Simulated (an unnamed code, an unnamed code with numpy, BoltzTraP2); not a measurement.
**Strain and the band edges of ScF3**

Wanted: volume and shear deformation potentials of ScF3, with elastic constants from the same runs. The cell was relaxed beforehand at this level; its volume lies 2.9 % under that of the starting entry.

Program: the unnamed code. Level of theory: DFT LDA, scalar-relativistic, plane waves, PAW. Results are calculated unless marked as measured.

Report form: the programs' logs are mostly left out.

### Step 1. The structure

Symmetry: Pm-3m, No. 221, cubic system. The conventional cell has a = 3.973 Å, b = 3.973 Å, c = 3.973 Å, α = 90.00°, β = 90.00°, γ = 90.00°. Nearest to Sc lie 6 F at 1.99 Å. Nearest to F lie 2 Sc at 1.99 Å. Farther neighbours and most contacts between anions are not listed.

Structure file:

```cif
data_structure
_symmetry_space_group_name_H-M 'P 1'
_symmetry_Int_Tables_number 1
_cell_length_a 3.9730
_cell_length_b 3.9730
_cell_length_c 3.9730
_cell_angle_alpha 90.000
_cell_angle_beta 90.000
_cell_angle_gamma 90.000
_cell_volume 62.71
loop_
_atom_site_label
_atom_site_type_symbol
_atom_site_fract_x
_atom_site_fract_y
_atom_site_fract_z
_atom_site_occupancy
Sc1 Sc 0.00000 0.00000 0.00000 1
F2 F 0.50000 0.00000 0.00000 1
F3 F 0.00000 0.50000 0.00000 1
F4 F 0.00000 0.00000 0.50000 1
```

### Step 2. Tighter thresholds

The runs that follow take small differences, which need a base closer to rest than an ordinary relaxation gives.

Input file input.yaml:

```yaml
crystal:
  lattice:
    - [3.9729771426, 0.0, 0.0]
    - [0.0, 3.9729771426, 0.0]
    - [0.0, 0.0, 3.9729771426]
  atoms:
    - { symbol: Sc, position: [0.0, 0.0, 0.0] }
    - { symbol: F, position: [0.5, 0.0, 0.0] }
    - { symbol: F, position: [0.0, 0.5, 0.0] }
    - { symbol: F, position: [0.0, 0.0, 0.5] }
kpoints:
  mp_grid: { grid: [6, 6, 6] }
hamiltonian:
  xc: lda
scf:
  occupations: { method: fixed }
output:
  forces: true
  stress: true
  eigenvalues: true
relax:
  adjacent_minimum: "off"
  f_tol: 0.001
  max_steps: 60
  cell: { stress_tol: 0.01 }
```

On the command line:

```
dft run input.yaml --threads 2 --pin off --max-ram 5120MiB --backend cpu --events-out ev --progress --plain --runs-dir out
```

The job ended after 2.7 s (2 threads of Arm Neoverse V1, shared host; peak memory 0.31 GiB).

Little changed from the start: no atom moved by 0.005 Å and no cell edge by 0.1 %.

This step gave:

```yaml
free_energy: -4477.8037 eV
pressure: -0.003412 GPa
energy_per_atom: -1119.4509 eV
volume_per_atom: 15.68 Å³
vbm_k: -0.5, -0.5, -0.5
cbm_k: 0, 0, 0
gap_on_the_ground_state_mesh: 6.363 eV
direct_gap_on_the_ground_state_mesh: 6.905 eV
```

### Step 3. Effective masses

The curvature is taken from levels at small steps around each extremum, in 13 directions and at two step lengths.

Input file input.yaml:

```yaml
crystal:
  lattice:
    - [3.9728937074, 0.0, 0.0]
    - [0.0, 3.9728937074, 0.0]
    - [0.0, 0.0, 3.9728937074]
  atoms:
    - { symbol: Sc, position: [0.0, 0.0, 0.0] }
    - { symbol: F, position: [0.5, 0.0, 0.0] }
    - { symbol: F, position: [0.0, 0.5, 0.0] }
    - { symbol: F, position: [0.0, 0.0, 0.5] }
kpoints:
  mp_grid: { grid: [6, 6, 6] }
hamiltonian:
  xc: lda
scf:
  occupations: { method: gaussian, width: 0.01 }
  n_extra_bands: 10
output:
  eigenvalues: true
  eigenstates:
    kpoints:
      - [0.0, 0.0, 0.0]
      - [0.005058445, 0.0, 0.0]
      - [0.0, 0.005058445, 0.0]
      - [0.0, 0.0, 0.005058445]
      - [0.003576861, 0.003576861, 0.0]
      - [0.003576861, -0.003576861, 0.0]
      - [0.003576861, 0.0, 0.003576861]
      - [0.003576861, 0.0, -0.003576861]
      [... 151 more points cut here ...]
checkpoint:
  read: start.run
  write: ck
  compress: false
  write_wavefunctions: false
  write_every: 100000
```

Wall time 4.9 s (2 threads); peak memory 0.35 GiB; 9.5 s of CPU time.

This step gave:

```yaml
gap: 6.363 eV
least_direct_gap_at_the_extrema: 6.905 eV
```

Principal masses from central differences at 0.008 and 0.03 1/Å; none where several bands meet, where no mass tensor could be fitted or where the gap at the point is too small for a parabola. Band extrema:

| band | point | k1 | k2 | k3 | valleys in the zone | degeneracy | E - E_VBM (eV) | direct gap there (eV) | m1 (m_e) | m2 (m_e) | m3 (m_e) | DOS mass of one valley (m_e) | conductivity mass (m_e) | non-parabolicity (1/eV) |
| --- | --- | --- | --- | --- | --- | --- | --- | --- | --- | --- | --- | --- | --- | --- |
| conduction | Γ | 0 | 0 | 0 | 1 | 3 | 6.363 | 6.905 | - | - | - | - | - | - |
| valence | R | -0.5 | -0.5 | -0.5 | 1 | 3 | 0 | 8.111 | - | - | - | - | - | - |
| valence | Γ | 0 | 0 | 0 | 1 | 3 | -0.5421 | 6.905 | - | - | - | - | - | - |

The refined gap is 6.363 eV, within a few meV of the value on the ground-state mesh. The valence top is threefold here, which spin–orbit coupling would split.

### Step 4. Strained cell: uniform, +0.5 %

Uniform scaling of the cell gives the volume potentials and the stiffness against it.

The cell differs from the one that the last finished run ended in (a 3.973 → 3.993 Å, b 3.973 → 3.993 Å, c 3.973 → 3.993 Å).

Input file input.yaml:

```yaml
crystal:
  lattice:
    - [3.9927581759, 0.0, 0.0]
    - [0.0, 3.9927581759, 0.0]
    - [0.0, 0.0, 3.9927581759]
  atoms:
    - { symbol: Sc, position: [0.0, 0.0, 0.0] }
    - { symbol: F, position: [0.5, 0.0, 0.0] }
    - { symbol: F, position: [0.0, 0.5, 0.0] }
    - { symbol: F, position: [0.0, 0.0, 0.5] }
kpoints:
  mp_grid: { grid: [6, 6, 6] }
hamiltonian:
  xc: lda
scf:
  occupations: { method: gaussian, width: 0.01 }
  n_extra_bands: 9
output:
  forces: true
  stress: true
  eigenvalues: true
  eigenstates: { kpoints: [[0.0, 0.0, 0.0], [0.5, 0.5, 0.5]] }
  write_potential: true
  volumetric_format: npy
```

Wall time 1.4 s (2 threads); peak memory 0.3 GiB.

From the run's Fermi level; bands 1 to 16 are filled. Levels at the listed points:

| k1 | k2 | k3 | band 14 (eV) | band 15 (eV) | band 16 (eV) | band 17 (eV) | band 18 (eV) | band 19 (eV) |
| --- | --- | --- | --- | --- | --- | --- | --- | --- |
| 0 | 0 | 0 | -3.685 | -3.685 | -3.685 | 3.143 | 3.143 | 3.143 |
| 0.5 | 0.5 | 0.5 | -3.143 | -3.143 | -3.143 | 4.841 | 4.841 | 4.841 |

The pressure is -1.55 GPa.

The run ends at a pressure of -1.55 GPa.

### Step 5. Strained cell: uniform, -0.5 %

The same strain reversed: the difference of the two runs gives the linear term.

The cell differs from the one that the last finished run ended in (a 3.993 → 3.953 Å, b 3.993 → 3.953 Å, c 3.993 → 3.953 Å).

Changes to input.yaml since step 4:

```diff
@@ -2,5 +2,5 @@
   lattice:
-    - [3.9927581759, 0.0, 0.0]
-    - [0.0, 3.9927581759, 0.0]
-    - [0.0, 0.0, 3.9927581759]
+    - [3.9530292389, 0.0, 0.0]
+    - [0.0, 3.9530292389, 0.0]
+    - [0.0, 0.0, 3.9530292389]
   atoms:
```

The job ended after 1.6 s (2 threads; peak memory 0.3 GiB).

From the run's Fermi level; bands 1 to 16 are filled. Levels at the listed points:

| k1 | k2 | k3 | band 14 (eV) | band 15 (eV) | band 16 (eV) | band 17 (eV) | band 18 (eV) | band 19 (eV) |
| --- | --- | --- | --- | --- | --- | --- | --- | --- |
| 0 | 0 | 0 | -3.76 | -3.76 | -3.76 | 3.219 | 3.219 | 3.219 |
| 0.5 | 0.5 | 0.5 | -3.219 | -3.219 | -3.219 | 5.02 | 5.02 | 5.02 |

The pressure is 1.65 GPa.

The run ends at a pressure of 1.65 GPa.

### Step 6. Strained cell: along z, +0.5 %

A stretch along z lowers the symmetry: it can split degenerate edges and shift valleys on the z axis against those on x and y.

The cell differs from the one that the last finished run ended in (a 3.953 → 3.973 Å, b 3.953 → 3.973 Å, c 3.953 → 3.993 Å).

Changes to input.yaml since step 5:

```diff
@@ -2,5 +2,5 @@
   lattice:
-    - [3.9530292389, 0.0, 0.0]
-    - [0.0, 3.9530292389, 0.0]
-    - [0.0, 0.0, 3.9530292389]
+    - [3.9728937074, 0.0, 0.0]
+    - [0.0, 3.9728937074, 0.0]
+    - [0.0, 0.0, 3.9927581759]
   atoms:
```

Wall time 3.1 s (2 threads); peak memory 0.33 GiB; 6 s of CPU time.

From the run's Fermi level; bands 1 to 16 are filled. Levels at the listed points:

| k1 | k2 | k3 | band 14 (eV) | band 15 (eV) | band 16 (eV) | band 17 (eV) | band 18 (eV) | band 19 (eV) |
| --- | --- | --- | --- | --- | --- | --- | --- | --- |
| 0 | 0 | 0 | -3.714 | -3.705 | -3.705 | 3.164 | 3.166 | 3.166 |
| 0.5 | 0.5 | 0.5 | -3.189 | -3.164 | -3.164 | 4.89 | 4.89 | 4.909 |

At this level the gap is 6.33 eV on the k-mesh of the self-consistent run, which can miss the band edges.

### Step 7. Strained cell: along z, -0.5 %

The cell differs from the one that the last finished run ended in (c 3.993 → 3.953 Å).

Changes to input.yaml since step 6:

```diff
@@ -4,3 +4,3 @@
     - [0.0, 3.9728937074, 0.0]
-    - [0.0, 0.0, 3.9927581759]
+    - [0.0, 0.0, 3.9530292389]
   atoms:
```

It took 2.9 s on 2 threads; peak memory 0.33 GiB; 5.6 s of CPU time.

From the run's Fermi level; bands 1 to 16 are filled. Levels at the listed points:

| k1 | k2 | k3 | band 14 (eV) | band 15 (eV) | band 16 (eV) | band 17 (eV) | band 18 (eV) | band 19 (eV) |
| --- | --- | --- | --- | --- | --- | --- | --- | --- |
| 0 | 0 | 0 | -3.742 | -3.738 | -3.738 | 3.185 | 3.185 | 3.188 |
| 0.5 | 0.5 | 0.5 | -3.21 | -3.21 | -3.185 | 4.939 | 4.958 | 4.958 |

The run ends at a pressure of 0.54 GPa.

### Step 8. Strained cell: shear along [111], +0.5 %

A shear along [111] gives the trigonal potential and C44.

The cell differs from the one that the last finished run ended in (c 3.953 → 3.973 Å, α 90.0 → 89.4°, β 90.0 → 89.4°, γ 90.0 → 89.4°).

Changes to input.yaml since step 7:

```diff
@@ -2,5 +2,5 @@
   lattice:
-    - [3.9728937074, 0.0, 0.0]
-    - [0.0, 3.9728937074, 0.0]
-    - [0.0, 0.0, 3.9530292389]
+    - [3.9728937074, 0.0198644685, 0.0198644685]
+    - [0.0198644685, 3.9728937074, 0.0198644685]
+    - [0.0198644685, 0.0198644685, 3.9728937074]
   atoms:
```

Elapsed: 2 s, on 2 threads; peak memory 0.33 GiB.

From the run's Fermi level; bands 1 to 16 are filled. Levels at the listed points:

| k1 | k2 | k3 | band 14 (eV) | band 15 (eV) | band 16 (eV) | band 17 (eV) | band 18 (eV) | band 19 (eV) |
| --- | --- | --- | --- | --- | --- | --- | --- | --- |
| 0 | 0 | 0 | -3.747 | -3.704 | -3.704 | 3.18 | 3.18 | 3.181 |
| 0.5 | 0.5 | 0.5 | -3.181 | -3.18 | -3.18 | 4.921 | 4.921 | 4.943 |

The run ends at a pressure of -0.01 GPa.

### Step 9. Strained cell: shear along [111], -0.5 %

The cell differs from the one that the last finished run ended in (α 89.4 → 90.6°, β 89.4 → 90.6°, γ 89.4 → 90.6°).

input.yaml, the sections that differ from step 8:

```yaml
crystal:
  lattice:
    - [3.9728937074, -0.0198644685, -0.0198644685]
    - [-0.0198644685, 3.9728937074, -0.0198644685]
    - [-0.0198644685, -0.0198644685, 3.9728937074]
  atoms:
    - { symbol: Sc, position: [0.0, 0.0, 0.0] }
    - { symbol: F, position: [0.5, 0.0, 0.0] }
    - { symbol: F, position: [0.0, 0.5, 0.0] }
    - { symbol: F, position: [0.0, 0.0, 0.5] }
# kpoints, hamiltonian, scf, output: as in step 8
```

Run time: 2 s. Hardware: 2 threads; peak memory 0.33 GiB.

From the run's Fermi level; bands 1 to 16 are filled. Levels at the listed points:

| k1 | k2 | k3 | band 14 (eV) | band 15 (eV) | band 16 (eV) | band 17 (eV) | band 18 (eV) | band 19 (eV) |
| --- | --- | --- | --- | --- | --- | --- | --- | --- |
| 0 | 0 | 0 | -3.723 | -3.723 | -3.697 | 3.179 | 3.183 | 3.183 |
| 0.5 | 0.5 | 0.5 | -3.179 | -3.179 | -3.179 | 4.915 | 4.937 | 4.937 |

The run ends at a pressure of -0.01 GPa.

### Step 10. Deformation potentials

Levels of different cells share no zero. Differences between bands need none; single edges are taken against the potential at the nuclei and a deep semicore band.

This step: DFT LDA, scalar-relativistic, plane waves, PAW (unnamed code with numpy post-processing).

This step gave:

* bulk modulus: 106.7 GPa
* conduction volume potential: 1.789 eV, from the deepest semicore band
* valence volume potential: 6.827 eV, from the deepest semicore band
* C11: 281 GPa
* C12: 19.5 GPa
* C44: 18 GPa
* volume deformation potential of the gap: -5.038 eV, dE_gap/dlnV
* pressure coefficient of the gap: 47.2 meV/GPa

Central differences at +-0.005; hydro per unit volume strain; trig: xy = yz = xz; mean over a degenerate set; potential at the nuclei: smooth potential under a Gaussian of 0.2 Å, mean over atoms; neither reference gives absolute potentials. Deformation, by row:

| strain | band | point | kx (Å⁻¹) | ky (Å⁻¹) | kz (Å⁻¹) | dE/d(strain), from the electrostatic potential at the nuclei (eV) | the same from the deepest semicore band (eV) | lowest branch less the mean (eV) | highest branch less the mean (eV) |
| --- | --- | --- | --- | --- | --- | --- | --- | --- | --- |
| hydro | conduction | Γ | 0 | 0 | 0 | -3.129 | 1.789 | 0 | 0 |
| hydro | valence | R | -0.791 | -0.791 | -0.791 | 1.908 | 6.827 | 0 | 0 |
| zz | conduction | Γ | 0 | 0 | 0 | -3.126 | 1.788 | -0.356 | 0.178 |
| zz | valence | R | -0.791 | -0.791 | -0.791 | 1.91 | 6.824 | -3.321 | 1.66 |
| trig | conduction | Γ | 0 | 0 | 0 | -0.008 | -0.003 | -0.184 | 0.368 |
| trig | valence | R | -0.791 | -0.791 | -0.791 | -0.023 | -0.018 | -0.139 | 0.069 |

One per cent more volume, by uniform scaling, moves the gap of 6.36 eV by -50 meV.

### Step 11. Results

```json
{
 "bulk modulus": "106.7 GPa",
 "conduction volume potential": "1.789 eV, from the deepest semicore band",
 "valence volume potential": "6.827 eV, from the deepest semicore band",
 "C11": "281 GPa",
 "C12": "19.5 GPa",
 "C44": "18 GPa",
 "volume deformation potential of the gap": "-5.038 eV, dE_gap/dlnV",
 "pressure coefficient of the gap": "47.2 meV/GPa"
}
```

In words: The gap changes by -5.04 eV per unit of uniform volume strain, and by 47 meV per GPa of hydrostatic pressure. Uniform shrinking of the cell opens the gap. Differences between bands need no reference. Shifts of a single edge depend on the reference, and neither one used here is absolute. Without spin–orbit coupling the valence top is threefold; the coupling would split off one band and change the heavy-hole masses. Heavy hole masses rest on level differences of a few meV, which the changing plane-wave count disturbs at this cutoff; they can be off by a quarter.

[Launcher and loader lines and one remark on files are left out of these logs.]

[Logs are printed without paths, hosts, clocks, repeated set-up lines and the standing remarks that a program may print on its own settings, such as how far it seeks lower states.]

[Hosts, paths, dates, database ids (printed as entryN), source tags and the programs' standing remarks are cut or masked in the printed files.]
